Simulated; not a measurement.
# The substitutional impurity P_Si in SiO2 (P3_121) at charge +1, part 2 of 2

How does the lattice of SiO2 (P3_121) respond to P_Si at charge +1, and which states lie at the filling edge? The model is a cell of 72 host atoms with 1 Si taken out and 1 P put in.

Plane-wave PAW DFT, r2SCAN; relaxation and single points of a defect supercell at fixed charge in a uniform background.

So far: Set-up; Relaxing the atoms, r2SCAN.

**3. Single point**

Level of this step: plane-wave PAW DFT, r2SCAN; single point of a charged defect supercell on the structure relaxed with r2SCAN; PAW set soft_1.

The relaxed structure is kept and the sampling changed to a 2×2×2 shifted mesh. This run also reports how far each state near the gap is spread.

The sampling is now a 2×2×2 shifted mesh.

qp1.point/input.yaml

```yaml
crystal:
  checkpoint: "../qp1.relax.run"
  host: checkpoint
total_charge: 1
basis:
  ecutwfc: 500
  xc_grid: 2
hamiltonian:
  xc: r2scan
  pseudopotentials: { kind: paw, paw: { folder: soft_1 } }
kpoints:
  mp_grid: { grid: [2, 2, 2], shift: [0.5, 0.5, 0.5] }
scf:
  occupations: { method: fermi_dirac, width: 0.01 }
  max_iter: 100
output:
  forces: true
  eigenvalues: true
  charged_corrections:
    epsilon: [2.49, 2.49, 2.52]
    static_epsilon: [4.64, 4.64, 4.86]
    defect_position: [0.265514, 0.265514, 0.5]
  eigenstates: { localisation: true }
  populations: true
  band_densities: [{ bands: [v1, v1] }, { bands: [c1, c1] }]
  write_density: true
  write_potential: true
  volumetric_format: npy
checkpoint:
  read: "../qp1.relax.run"
  write: "../qp1.point.run"
  compress: false
  write_wavefunctions: false
  write_every: 100000
```

Started as:

```console
$ dft run input.yaml --threads 4 --pin off --max-ram 15073MiB --backend cpu --events-out ev --progress --plain --runs-dir out
```

Numbers of over 12 decimals in the logs are rounded to 6 here.

Output:

```text
[...]
crystal.checkpoint: the structure is that of <dir>, a `relax` run, at its step 7: its result, under r2scan at a charge of 1 e; 72 atoms read, 0 with a starting moment; crystal.structure_sha256 for this input is
[...]
Crystal: 72 atoms, lattice volume = 908.797 Å³
Basis set: ecut = 500 eV, 23025 PW (Γ), exchange–correlation on 144×144×160 points (8 copies of the dense FFT grid, shifted against one another)
Bands: 264, of which v1, the nominal top of the filled ones, is band 192 counted from 1 (191 counted from 0)
Symmetry: 1 space group operations
[...]
k-points: 4 of 8 (time reversal used)
[...]
Stability of the state it starts from, as read at its close in the unpolarized treatment: not read negative (Ritz values of 1 − χ₀K, real part plus size of imaginary part, from 0.93 to 1.3, by its mixing steps under no symmetry)
[...]
SCF iter   4: F=-42845.074685 eV  HF=-42845.074685 eV  |F-HF|=8.70e-9  |Δ(HF+E_count)|=   8.71e-8  Δρ=1.75e-6  dr2=2.58e-8  dr2_τ=1.10e-9  ethr=2.60e-11  ⟨swp⟩=16.0  Hψ=8869  notcnv=0
SCF 1 converged in 4 iterations: F = -42845.074685 eV  dr2 = 2.58e-8
[...]
SCF converged after 4 iterations
Free energy (F): -42845.074685 eV
[...]
Internal energy: -42845.074685 eV  (E = F + TS)
E sigma→0 (E₀):  -42845.074685 eV
Fermi energy:    5.518622 eV
[...]
--- Forces (eV/Å), atoms counted from 1 ---
  atom   1  Si    -0.00163769    -0.00131985    -0.00026625
  atom   2  Si    -0.00185514     0.00139573    -0.00227555
  [... 1 atom left out ...]
  atom   4  O     -0.00227695    -0.00121860    -0.00030259
  [... 4 atoms left out ...]
  atom   9  O     -0.00522680    -0.00238458     0.00306527
  atom  10  P      0.00810588     0.01294177    -0.00032143
  [... 1 atom left out ...]
  atom  12  Si     0.00251258    -0.00131203     0.00318661
  [... 1 atom left out ...]
  atom  14  O     -0.00090401    -0.00729968    -0.00354885
  atom  15  O     -0.00057867     0.00765960    -0.00048714
  atom  16  O      0.00076419    -0.00313300     0.00066571
  [... 13 atoms left out ...]
  atom  30  Si    -0.00384940    -0.00400671     0.00224591
  [... 7 atoms left out ...]
  atom  38  Si    -0.00105828    -0.00512415    -0.00284026
  [... 34 atoms left out ...]
  max |Σ_I F_I| component: 6.74e-4 eV/Å
[...]
F Makov-Payne    = n/a  (the rows are of the electrons' constant alone; dft place-levels tells what screens the charge)
[...]
--- Band table (eV) ---
[...]
[... further k-points left out ...]
--- Löwdin populations: 72 sites ---
  site symbol       q [e]
     0     Si      2.1933
     1     Si      2.1838
  [... 1 atom left out ...]
     3      O      6.7410
  [... 4 atoms left out ...]
     8      O      6.7411
     9      P      2.7143
  [... 1 atom left out ...]
    11     Si      2.1839
  [... 1 atom left out ...]
    13      O      6.7411
    14      O      6.7859
    15      O      6.7410
  [... 13 atoms left out ...]
    29     Si      2.1836
  [... 7 atoms left out ...]
    37     Si      2.1836
  [... 34 atoms left out ...]
  spilling = 0.013826 (of n_electrons = 384.000000)
--- Band densities, each state counted as filled ---
  window                                       electrons  max residual (eV)  cut levels
  bands: [v1, v1]                               2.000000             2.2e-9           0
  bands: [c1, c1]                               2.000000             1.7e-4           0
```

Wall time 1.7 min (4 threads of Arm Neoverse V2, shared host); peak memory 5.4 GiB; 6.8 min of CPU time.

Under r2SCAN at a 2×2×2 shifted mesh the largest force component on this structure is 0.01 eV/Å.

States next to the filling edge at the first k-point, on the run's own zero (eigenstates.tsv). The participation number counts the atoms that a state is spread over, of 72; bands count from 0.

| spin | band | energy (eV) | occupation | participation | largest share on | share |
| --- | --- | --- | --- | --- | --- | --- |
| both | 186 | 1.897 | 2.00 | 33.4 | O27 | 0.06 |
| both | 187 | 1.956 | 2.00 | 23.9 | O25 | 0.09 |
| both | 188 | 1.972 | 2.00 | 24.9 | O61 | 0.09 |
| both | 189 | 2.022 | 2.00 | 28.1 | O49 | 0.07 |
| both | 190 | 2.034 | 2.00 | 32.9 | O63 | 0.07 |
| both | 191 | 2.059 | 2.00 | 28.1 | O67 | 0.07 |
| both | 192 | 9.365 | 0.00 | 55.7 | O16 | 0.04 |
| both | 193 | 10.056 | 0.00 | 45.4 | P10 | 0.05 |
| both | 194 | 10.143 | 0.00 | 52.4 | O40 | 0.04 |
| both | 195 | 10.352 | 0.00 | 56.1 | O13 | 0.04 |
| both | 196 | 10.817 | 0.00 | 59.3 | P10 | 0.03 |

Under r2SCAN at the first k-point of a 2×2×2 shifted mesh, the highest filled state is spread over 28 of 72 atoms, and the lowest empty one, 7.31 eV above it, is spread over 56 of 72 atoms.

Löwdin populations of the atoms near the centre, and their excess over far atoms of the same element, which can also hold differences between inequivalent host sites (the log counts sites from 0):

| atom | distance from the centre (Å) | electrons | excess |
| --- | --- | --- | --- |
| P10 | 0.06 | 2.714 | - |
| O14 | 1.49 | 6.741 | -0.046 |
| O9 | 1.50 | 6.741 | -0.046 |
| O16 | 1.56 | 6.741 | -0.046 |
| O4 | 1.57 | 6.741 | -0.046 |
| Si30 | 3.04 | 2.184 | -0.008 |
| Si38 | 3.05 | 2.184 | -0.008 |
| Si12 | 3.09 | 2.184 | -0.008 |

Smooth density of the highest filled band in the ac plane at fractional y = 0.266, through the centre, with atoms of Si and O and P within 0.45 Å of it.

Ten steps, logarithmic in the rise over the least value, from '0' (0.00 × 1e-2 Å⁻³) to '9' (2.98 × 1e-2 Å⁻³), each cell a mean:
```
3001111001499730134310015996
2013664102588621468641025885
0036996302453102479852014542
0035775201222001356642002221
0112332100000001112221000000
1221000000000023310000000000
2331000000001245420000000001
2221000000001244320000000001
1110000000000122100000110000
0000000000000000000000110000
0000000000000000001100110000
0000000000000000000100001220
0000000000022000122210014652
0000000000231001367530014761
0000220000110002468630001221
0000000000000001234310000010
0110000000000001000000000000
1110000000000012100000000000
3321000000000122100000000001
2220000111000121100000110001
1100000222100000000111121000
0000000121000000000001221000
0000000000012100000001210111
1000000000356420000000002554
```
Columns run along a (9.8 Å), rows up along c (10.8 Å). Atoms in or near the plane, at fractional coordinates: Si at (0.26, 0.00), Si at (0.00, 0.33), O at (0.41, 0.44), P at (0.26, 0.50), Si at (0.00, 0.83), O at (0.43, 0.94), Si at (0.77, 0.00), Si at (0.50, 0.33), O at (0.92, 0.44), Si at (0.76, 0.50), Si at (0.50, 0.83), O at (0.93, 0.94).

Smooth density of the lowest empty band in the ac plane at fractional y = 0.266, through the centre, with atoms of Si and O and P within 0.45 Å of it.

Values in units of 1e-2 Å⁻³, 13 rows by 16 columns, each cell a mean:
```
0.1 0.1 0.1 0.1 0.1 0.1 1.2 0.5 0.1 0.1 0.1 0.1 0.1 0.1 1.0 0.5
0.2 0.1 0.4 0.2 0.1 0.1 0.3 0.1 0.1 0.1 0.3 0.1 0.1 0.1 0.2 0.1
0.1 0.2 0.1 0.2 0.3 0.3 0.3 0.2 0.1 0.2 0.1 0.1 0.2 0.2 0.3 0.3
0.0 0.1 0.3 0.4 0.4 0.4 0.3 0.1 0.0 0.1 0.2 0.2 0.2 0.2 0.2 0.1
0.2 0.3 0.4 0.3 0.3 0.4 0.4 0.3 0.2 0.2 0.2 0.2 0.1 0.2 0.2 0.2
0.4 0.6 0.9 1.2 1.1 1.1 0.5 0.3 0.4 0.4 0.3 0.3 0.2 0.3 0.2 0.2
0.2 0.3 0.6 1.1 0.7 0.8 1.9 0.2 0.3 0.3 0.2 0.2 0.2 0.2 0.6 0.3
0.3 0.2 1.5 0.6 0.7 0.8 3.8 0.4 0.7 0.2 0.8 0.2 0.3 0.2 1.7 0.7
0.4 0.6 0.3 0.2 0.3 0.3 0.4 0.6 0.5 0.2 0.2 0.1 0.3 0.3 0.3 0.3
0.1 0.3 0.4 0.4 0.4 0.4 0.5 0.3 0.1 0.2 0.3 0.3 0.3 0.4 0.4 0.3
0.1 0.1 0.3 0.3 0.2 0.2 0.2 0.1 0.1 0.1 0.2 0.2 0.2 0.2 0.2 0.1
0.2 0.2 0.2 0.2 0.1 0.2 0.2 0.2 0.2 0.2 0.2 0.1 0.1 0.1 0.2 0.2
0.2 0.3 0.3 0.3 0.1 0.2 0.1 0.1 0.2 0.2 0.2 0.2 0.1 0.2 0.1 0.1
```
Columns run along a (9.8 Å), rows up along c (10.8 Å). Atoms in or near the plane, at fractional coordinates: Si at (0.26, 0.00), Si at (0.00, 0.33), O at (0.41, 0.44), P at (0.26, 0.50), Si at (0.00, 0.83), O at (0.43, 0.94), Si at (0.77, 0.00), Si at (0.50, 0.33), O at (0.92, 0.44), Si at (0.76, 0.50), Si at (0.50, 0.83), O at (0.93, 0.94).

Electrostatic potential energy in the ac plane at fractional y = 0.266, through the centre, with atoms of Si and O and P within 0.45 Å of it. With pseudopotentials it is smooth inside the atoms' cores, unlike the true potential.

Ten even steps from '0' (-33 eV) to '9' (10 eV), each cell a mean:
```
9999841212201699998412123126
7787544346200377874443462004
1255237888743212552378887432
2026679999984031266799999840
1037999999985110379999999851
4578999999987544789999999875
8889999999999888999999999998
9999999999999999999999999999
9999999999999999999999999999
9999987678999999999876789999
9999851014799999998511148999
9999720001578999997215216789
9998730001102799987412122016
7786334334000577863454461004
1255237888533212542488887432
2026789999873020267899999730
1037999999974010379999999740
4578999999987534789999999875
8899999999999888999999999998
9999999999999999999999999999
9999999999999999999999999999
9999987778999999999877789999
9999862114899999998621148999
9999831521678999997315216889
```
Columns run along a (9.8 Å; values clipped at the 3rd and 97th percentile), rows up along c (10.8 Å). Atoms in or near the plane, at fractional coordinates: Si at (0.26, 0.00), Si at (0.00, 0.33), O at (0.41, 0.44), P at (0.26, 0.50), Si at (0.00, 0.83), O at (0.43, 0.94), Si at (0.77, 0.00), Si at (0.50, 0.33), O at (0.92, 0.44), Si at (0.76, 0.50), Si at (0.50, 0.83), O at (0.93, 0.94).

**4. Results**

```json
{
  "charge": "+1",
  "total moment": "none, the run has no spin polarisation",
  "energy gained in the first finished relaxation of this state as set up": "4.20 eV, from the randomly displaced start",
  "largest displacement from the ideal sites": "0.13 Å",
  "neighbours of P10": "O 1.53, O 1.53, O 1.53, O 1.53, Si 3.07, Si 3.07, Si 3.07, Si 3.07 Å",
  "move of P10 off its site": "0.05 Å",
  "highest filled state at the first k-point": "spread over 28 of 72 atoms",
  "lowest empty state at the first k-point": "7.31 eV above it, spread over 56 of 72 atoms"
}
```

In words: At charge +1 the cell relaxes by 4.20 eV from its start (a figure that depends in part on that start) in its first finished relaxation; after the last one (r2SCAN) atoms stand up to 0.13 Å from the ideal sites; at the first k-point the highest filled state is spread over 28 of 72 atoms and the lowest empty one lies 7.31 eV above it. The energy fell by 4.198 eV from the randomly displaced start; against the sites as typed, O9 ends farthest off, by 0.13 Å, once the mean shift is taken out. Keep in mind: r2SCAN makes the gap too small and tends to spread out bound carriers.

[Logs are printed without paths, hosts, clocks, repeated set-up lines and the standing remarks that a program may print on its own settings, such as how far it seeks lower states.]

[Hosts, paths, dates, database ids (printed as entryN), source tags and the programs' standing remarks are cut or masked in the printed files.]

[A defect's name tells the site on which it was built; relaxed atoms can leave that site.]

[For some hosts the program warned that the k-mesh of the response run may be too coarse for force constants and the static dielectric constant; such warnings are not shown here.]
